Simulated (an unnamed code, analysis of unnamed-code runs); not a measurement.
# SiO2 (P3_121):H_O, thermodynamic levels from a 72-atom cell

Charge states of H_O in SiO2 (P3_121), set against the band edges. Model: a cell of 72 host atoms with 1 O taken out and 1 H put in.

Main program and level: unnamed code; place-levels on r2SCAN runs: charge-transition levels and formation energies with image-charge correction and potential alignment at the atomic sites.

### 1. Starting point

The cell holds 72 atoms: 24 Si, 47 O and 1 H. Cell: a = 9.839 Å, b = 9.839 Å, c = 10.832 Å, α = 90.0°, β = 90.0°, γ = 120.0°. It derives from SiO2 (space group P3_121). Nearest the centre at fractional (0.293, 0.428, 0.559): H18 at 0.00 Å, Si12 at 1.61 Å, Si28 at 1.62 Å, O31 at 2.62 Å, O13 at 2.62 Å, O6 at 2.62 Å, O32 at 2.64 Å, O7 at 2.65 Å.

Structure file:

```xyz
72
Lattice="9.8393 0.0000 0.0000 -4.9197 8.5211 0.0000 0.0000 0.0000 10.8322" Properties=species:S:1:pos:R:3 pbc="T T T"
Si    2.3069    0.0000    1.8054
Si   -1.1534    1.9978    3.6107
Si    1.3064    2.2628    0.0000
O     1.3703    1.1466    1.1673
O     3.2415    0.6135    2.9726
O     2.7676    2.5005    4.7780
O     0.3078    1.7601    4.2488
O    -1.0895    3.1140    2.4434
O     0.7817    3.6471    0.6381
Si    2.3069    0.0000    7.2214
Si   -1.1534    1.9978    9.0268
Si    1.3064    2.2628    5.4161
O     1.3703    1.1466    6.5834
O     3.2415    0.6135    8.3887
O     2.7676    2.5005   10.1941
O     0.3078    1.7601    9.6649
O    -1.0895    3.1140    7.8595
H     0.7817    3.6471    6.0542
Si   -0.1530    4.2605    1.8054
Si   -3.6133    6.2583    3.6107
Si   -1.1534    6.5233    0.0000
O    -1.0895    5.4071    1.1673
O     0.7817    4.8740    2.9726
O     0.3078    6.7610    4.7780
O    -2.1520    6.0206    4.2488
O    -3.5493    7.3745    2.4434
O    -1.6782    7.9076    0.6381
Si   -0.1530    4.2605    7.2214
Si   -3.6133    6.2583    9.0268
Si   -1.1534    6.5233    5.4161
O    -1.0895    5.4071    6.5834
O     0.7817    4.8740    8.3887
O     0.3078    6.7610   10.1941
O    -2.1520    6.0206    9.6649
O    -3.5493    7.3745    7.8595
O    -1.6782    7.9076    6.0542
Si    7.2265    0.0000    1.8054
Si    3.7662    1.9978    3.6107
Si    6.2261    2.2628    0.0000
O     6.2900    1.1466    1.1673
O     8.1612    0.6135    2.9726
O     7.6873    2.5005    4.7780
O     5.2275    1.7601    4.2488
O     3.8302    3.1140    2.4434
O     5.7013    3.6471    0.6381
Si    7.2265    0.0000    7.2214
Si    3.7662    1.9978    9.0268
Si    6.2261    2.2628    5.4161
O     6.2900    1.1466    6.5834
O     8.1612    0.6135    8.3887
O     7.6873    2.5005   10.1941
O     5.2275    1.7601    9.6649
O     3.8302    3.1140    7.8595
O     5.7013    3.6471    6.0542
Si    4.7667    4.2605    1.8054
Si    1.3064    6.2583    3.6107
Si    3.7662    6.5233    0.0000
O     3.8302    5.4071    1.1673
O     5.7013    4.8740    2.9726
O     5.2275    6.7610    4.7780
O     2.7676    6.0206    4.2488
O     1.3703    7.3745    2.4434
O     3.2415    7.9076    0.6381
Si    4.7667    4.2605    7.2214
Si    1.3064    6.2583    9.0268
Si    3.7662    6.5233    5.4161
O     3.8302    5.4071    6.5834
O     5.7013    4.8740    8.3887
O     5.2275    6.7610   10.1941
O     2.7676    6.0206    9.6649
O     1.3703    7.3745    7.8595
O     3.2415    7.9076    6.0542
```

Screening for the image-charge correction: ε∞ = (2.48, 2.48, 2.52), ε0 = (4.62, 4.62, 4.84), from a response run on this crystal (DFPT, PBEsol) at that run's own cell.

The cell's shortest repeat is 9.8 Å.

### 2. Charge states

Levels follow from differences of total energies between charge states, each relaxed by itself.

Each atom starts 0.05 Å or so off its site in a random direction. Forces are taken at the zone centre alone. The cell holds 1 electron fewer than the neutral one, with a uniform background that keeps it neutral on the whole.

The sampling was tested on the host first: at the k-points planned (1x1x1 Gamma-centred) its energy lies 0.001 eV an atom from the dense-mesh value, under the bound of 0.02 eV set for this test; that bounds the host's error, not the defect's.

One of the inputs; charge, spin and start change from state to state.

Input file qp1.relax_smeared/input.yaml:

```yaml
crystal:
  lattice:
    - [4.91965392, 0.0, 0.0]
    - [-2.45982696, 4.26054527, 0.0]
    - [0.0, 0.0, 5.41608024]
  atoms:
    - { symbol: Si, position: [0.46890529, 0.0, 0.33333333] }
    - { symbol: Si, position: [0.0, 0.46890529, 0.66666667] }
    - { symbol: Si, position: [0.53109471, 0.53109471, 0.0] }
    - { symbol: O, position: [0.41310457, 0.26911932, 0.21551993] }
    - { symbol: O, position: [0.73088068, 0.14398524, 0.54885326] }
    - { symbol: O, position: [0.85601476, 0.58689543, 0.8821866] }
    - { symbol: O, position: [0.26911932, 0.41310457, 0.78448007] }
    - { symbol: O, position: [0.14398524, 0.73088068, 0.45114674] }
    - { symbol: O, position: [0.58689543, 0.85601476, 0.1178134] }
  supercell: [2, 2, 2]
  defects: [{ substitution: { at: 17, symbol: H } }]
total_charge: 1
basis:
  ecutwfc: 500
  xc_grid: 2
hamiltonian:
  xc: r2scan
kpoints:
  mp_grid: { grid: [1, 1, 1] }
scf:
  occupations: { method: fermi_dirac, width: 0.01 }
  max_iter: 100
output:
  forces: true
  charged_corrections: { epsilon: [2.48, 2.48, 2.52], static_epsilon: [4.62, 4.62, 4.84] }
relax:
  f_tol: 0.01
  max_steps: 80
  random_displacement: { amplitude: 0.05, seed: 8349 }
checkpoint:
  write: "../qp1.relax_smeared.run"
  compress: false
  write_wavefunctions: true
  write_every: 100000
```

Started as:

```console
$ dft run input.yaml --threads 4 --pin off --max-ram 14131MiB --backend cpu --events-out ev --progress --plain --runs-dir out
```

The run of this state that the levels use, under r2SCAN:

Input file qp1.point/input.yaml:

```yaml
crystal:
  checkpoint: "../qp1.relax_smeared.run"
  host: checkpoint
total_charge: 1
basis:
  ecutwfc: 500
  xc_grid: 2
hamiltonian:
  xc: r2scan
kpoints:
  mp_grid: { grid: [1, 1, 1] }
scf:
  occupations: { method: fermi_dirac, width: 0.01 }
  max_iter: 100
output:
  forces: true
  eigenvalues: true
  charged_corrections:
    epsilon: [2.48, 2.48, 2.52]
    static_epsilon: [4.62, 4.62, 4.84]
    defect_position: [0.293448, 0.428007, 0.558907]
  eigenstates: { localisation: true }
  populations: true
  band_densities: [{ bands: [v1, v1] }, { bands: [c1, c1] }]
  write_density: true
  write_potential: true
  volumetric_format: npy
checkpoint:
  read: "../qp1.relax_smeared.run"
  write: "../qp1.point.run"
  compress: false
  write_wavefunctions: false
  write_every: 100000
```

Relaxations under r2SCAN at the zone centre alone; times on 4 threads of Arm Neoverse V1, shared host:

```csv
charge,moment (μB),occupations,outcome,steps,largest displacement against the far atoms (Å),time
+1,0,fermi-dirac,converged,8,0.26,96 s
0,1,fermi-dirac,converged,18,0.38,6.4 min
```

Single points under r2SCAN at the zone centre alone; times on 4 threads of Arm Neoverse V1, shared host:

```csv
charge,moment (μB),occupations,outcome,time
+1,0,fermi-dirac,converged,8.5 s
0,1,fermi-dirac,converged,30 s
```

Distances (Å) from H18 to the nearest atoms after relaxation with r2SCAN:

```csv
charge,moment (μB),1.,2.,3.,4.,5.,6.
0,1,Si 1.50,Si 2.04,O 2.51,O 2.52,O 2.53,O 2.75
+1,0,Si 1.63,Si 1.68,O 2.50,O 2.53,O 2.53,O 2.54
```

### 3. Levels against the band edges, r2SCAN

A charged cell interacts with its images and the background, and its potential has another zero than the host's. place-levels removes the first by a point-charge model, screened by the static dielectric constant since the ions have relaxed around the charge, and the second by comparing potentials at atoms far from the defect.

The host is a run of the defect-free crystal in the same cutoffs, grids and k-points, so that basis and sampling errors cancel in part in the differences. The host is run in a cell of 9 atoms on a matching mesh. Its band edges are searched through the zone by a band path, so the gap is smaller than, or equal to, that on the mesh. Chemical potentials are energies per atom of O (O2 molecule) and H (H2 molecule), run with the same functional and cutoff.

Input file levels.point.yaml:

```yaml
host:
  run: host.point.run
states: [qp1.point.run, q0_M1.point.run]
geometry_from:
  qp1.point.run: qp1.relax_smeared.run
  q0_M1.point.run: q0_M1.relax_smeared.run
  host.point.run: host.relax.run
chemical_potentials:
  O:
    energy: -565.983079
    dataset: "<sha256 of the dataset>"
  H:
    energy: -15.945667
    dataset: "<sha256 of the dataset>"
epsilon: [2.48, 2.48, 2.52]
static_epsilon: [4.62, 4.62, 4.84]
vertical:
  - { from: qp1.point.run, to: qp1.point_neutral.run }
```

Started as:

```console
$ dft place-levels levels.point.yaml -- --threads 4 --pin off --max-ram 14131MiB
```

Numbers of over 12 decimals in the logs are rounded to 6 here.

Output:

```text
[... repeated set-up lines and file paths are left out, and long positions are rounded to six places ...]
(+1/0) 4.118 eV above the valence edge, 2.481 eV under the conduction edge
formation energy of charge +1: +3.003 eV with the Fermi level at the valence edge
formation energy of charge 0: +7.121 eV with the Fermi level at the valence edge
vertical +1 to 0: no energy, since no alignment is typed
  the change from vertical[0].from (qp1.point.run) to vertical[0].to (qp1.point_neutral.run): by its potential at epsilon [2.48, 2.48, 2.52] it stands at 0.271 0.396 0.587, with an rms radius of about 1.7 Å (0.4 1.2 1.1 Å across the planes of the cell's [...]
  edges by r2scan, gap 6.600 eV; the host is sampled to repeats of 9.84 Å
  the defect's cells are sampled to repeats of 9.84 Å, like sampling
  charge +1: -42171.2850 eV with its correction of +0.339 eV, at epsilon [4.62, 4.62, 4.84], aligned at sites: -0.1113 eV, mean over 36 atomic sites at or beyond 4.92 Å from the defect at [0.2934, 0.4280, 0.5589], with -0.000133 for the charge's moments and [...]
  charge 0: +0.000 eV for its dipole among its images, +0.000 omitted
  of states[0] (qp1.point.run): its only k-point is the zone centre, where a defect's energies can be off by tenths of an eV or more: see "From the zone centre to a mesh" in the quickstart; [...]
  of states[1] (q0_M1.point.run): its only k-point is the zone centre, where a defect's energies can be off by tenths of an eV or more: see "From the zone centre to a mesh" in the quickstart; [...]
  of vertical[0].from (qp1.point.run): its only k-point is the zone centre, where a defect's energies can be off by tenths of an eV or more: see "From the zone centre to a mesh" in the quickstart; [...]
  of vertical[0].to (qp1.point_neutral.run): its only k-point is the zone centre, where a defect's energies can be off by tenths of an eV or more: see "From the zone centre to a mesh" in the quickstart; [...]
```

Run time: 0.25 s. Hardware: 4 threads of Arm Neoverse V1, shared host.

Levels between the charges placed, in eV above the valence top:

```csv
,gap (eV),(+1/0)
r2SCAN,6.60,4.12
```

Corrections by state:

```csv
charge,moment (μB),image terms and alignment (eV),band filling (eV),ε used,"over the lowest of its charge, as the program ranks them, band filling apart (eV)"
+1,0.0,0.339,-,"principal values (4.62, 4.62, 4.84)",0.000
0,1.0,0.000,-,-,0.000
```

The charged structures listed were also run neutral, and place-levels reads from each pair, by the potential or the spins, how wide the charge is by which they differ; that can be the carrier of either run.

```csv
charge,rms radius (Å),spread where it is widest against the cell (Å),wide from (Å),reading
+1,1.7,1.16,1.48,narrow
```

The neutral runs of these pairs need not share the spin of the lowest neutral state, and very wide values only mean spread over the cell.

From the program's caveats on the states, each cut to its opening words:

- charge +1, 0 (1 μB): its only k-point is the zone centre, where a defect's energies can be off by tenths of an eV or more
- charge +1: its displacements don't fall off away from the defect: farther atoms stand 0.029 Å off the host's places
- charge 0 (1 μB): its displacements don't fall off away from the defect: farther atoms stand 0.038 Å off the host's places
- charge 0 (1 μB): flagged: stability check not made

The host's formation energy from the elements is -3.022 eV per atom; it sets how far the chemical potentials can move.

Limit set by the element alone; other compounds of these elements are not counted. Chemical potentials from the elements' reference states: O 0.00 eV, Si -9.06 eV, H 0.00 eV. Formation energy by charge state (O-rich; gap 6.60 eV):

```csv
charge,at valence top (eV),at conduction bottom (eV),correction included (eV)
+1,3.00,9.60,0.34
0,7.12,7.12,0.00
```

```json
{"Fermi level (eV)": "0.00", "lowest formation energy (eV)": "3.00"}
{"Fermi level (eV)": "0.60", "lowest formation energy (eV)": "3.60"}
{"Fermi level (eV)": "1.20", "lowest formation energy (eV)": "4.20"}
{"Fermi level (eV)": "1.80", "lowest formation energy (eV)": "4.80"}
{"Fermi level (eV)": "2.40", "lowest formation energy (eV)": "5.40"}
{"Fermi level (eV)": "3.00", "lowest formation energy (eV)": "6.00"}
{"Fermi level (eV)": "3.60", "lowest formation energy (eV)": "6.61"}
{"Fermi level (eV)": "4.20", "lowest formation energy (eV)": "7.12"}
{"Fermi level (eV)": "4.80", "lowest formation energy (eV)": "7.12"}
{"Fermi level (eV)": "5.40", "lowest formation energy (eV)": "7.12"}
{"Fermi level (eV)": "6.00", "lowest formation energy (eV)": "7.12"}
{"Fermi level (eV)": "6.60", "lowest formation energy (eV)": "7.12"}
```

Limit set by the element alone; other compounds of these elements are not counted. Chemical potentials from the elements' reference states: Si 0.00 eV, O -4.53 eV, H 0.00 eV. Formation energy by charge state (Si-rich; gap 6.60 eV):

```csv
charge,at valence top (eV),at conduction bottom (eV),correction included (eV)
+1,-1.53,5.07,0.34
0,2.59,2.59,0.00
```

(Fermi level (eV), lowest formation energy (eV)): (0.00, -1.53), (0.60, -0.93), (1.20, -0.33), (1.80, 0.27), (2.40, 0.87), (3.00, 1.47), (3.60, 2.07), (4.20, 2.59), (4.80, 2.59), (5.40, 2.59), (6.00, 2.59), (6.60, 2.59)

### 4. Another choice

A choice is tested by changing it alone.

levels.try1.yaml is levels.point.yaml with these lines changed:

```diff
-epsilon: [2.48, 2.48, 2.52]
-static_epsilon: [4.62, 4.62, 4.84]
+epsilon: 3.32
+static_epsilon: 6.24
```

Started as:

```console
$ dft place-levels levels.try1.yaml -- --threads 4 --pin off --max-ram 14131MiB
```

Output:

```text
(+1/0) 4.193 eV above the valence edge, 2.407 eV under the conduction edge
formation energy of charge +1: +2.929 eV with the Fermi level at the valence edge
formation energy of charge 0: +7.121 eV with the Fermi level at the valence edge
vertical +1 to 0: no energy, since no alignment is typed
  edges by r2scan, gap 6.600 eV; the host is sampled to repeats of 9.84 Å
[... the lines on each state left out ...]
```

The job ended after 0.25 s (4 threads of Arm Neoverse V1, shared host).

The change: single dielectric constants in place of the tensors, a third over their means.

Levels in eV above the valence top; the changed ones are not the defect's:

```csv
,gap (eV),(+1/0)
changed,6.60,4.19
as set up,6.60,4.12
```

The largest shift is 0.07 eV.

### 5. Outcome

```json
{"gap of the host": "6.60 eV (r2SCAN)", "level (plus 1/0)": "4.12 eV above the valence top", "lowest of the charges placed, just above the valence top (0.02 eV)": "+1", "lowest of the charges placed, just below the conduction bottom (0.02 eV)": "0", "lowest formation energy at mid-gap of the charges run, O-rich": "6.30 eV", "lowest formation energy at mid-gap of the charges run, Si-rich": "1.77 eV"}
```

In words: Of the charges placed (0 and +1), the lowest changes at 4.12 eV (+1/0) above the valence top, in a gap of 6.60 eV. Charges above +1 and below 0 were not placed, so these runs say nothing of levels that involve them. States placed: +1 at 0 μB; 0 at 1 μB. Other spin states or structures, where not listed, weren't placed. H is taken at its element; compounds, which aren't counted here, bound the chemical potentials and would shift these formation energies. Limits: sampling at the zone centre alone can move energies of charged and open-shell states by tenths of an eV or more in cells of this size; r2SCAN makes the gap too small and tends to spread out bound carriers; where a gas molecule sets a chemical potential or the host's formation energy, its binding is uncorrected.

[Logs are printed without paths, hosts, clocks, repeated set-up lines and the standing remarks that a program may print on its own settings, such as how far it seeks lower states.]

[Hosts, paths, dates, database ids (printed as entryN), source tags and the programs' standing remarks are cut or masked in the printed files.]

[Where a table of states has a column of steps, it counts the stored structures, which are thinned; the runs took as many ionic steps or more.]

[A defect's name tells the site on which it was built; relaxed atoms can leave that site.]

[For some hosts the program warned that the k-mesh of the response run may be too coarse for force constants and the static dielectric constant; such warnings are not shown here.]
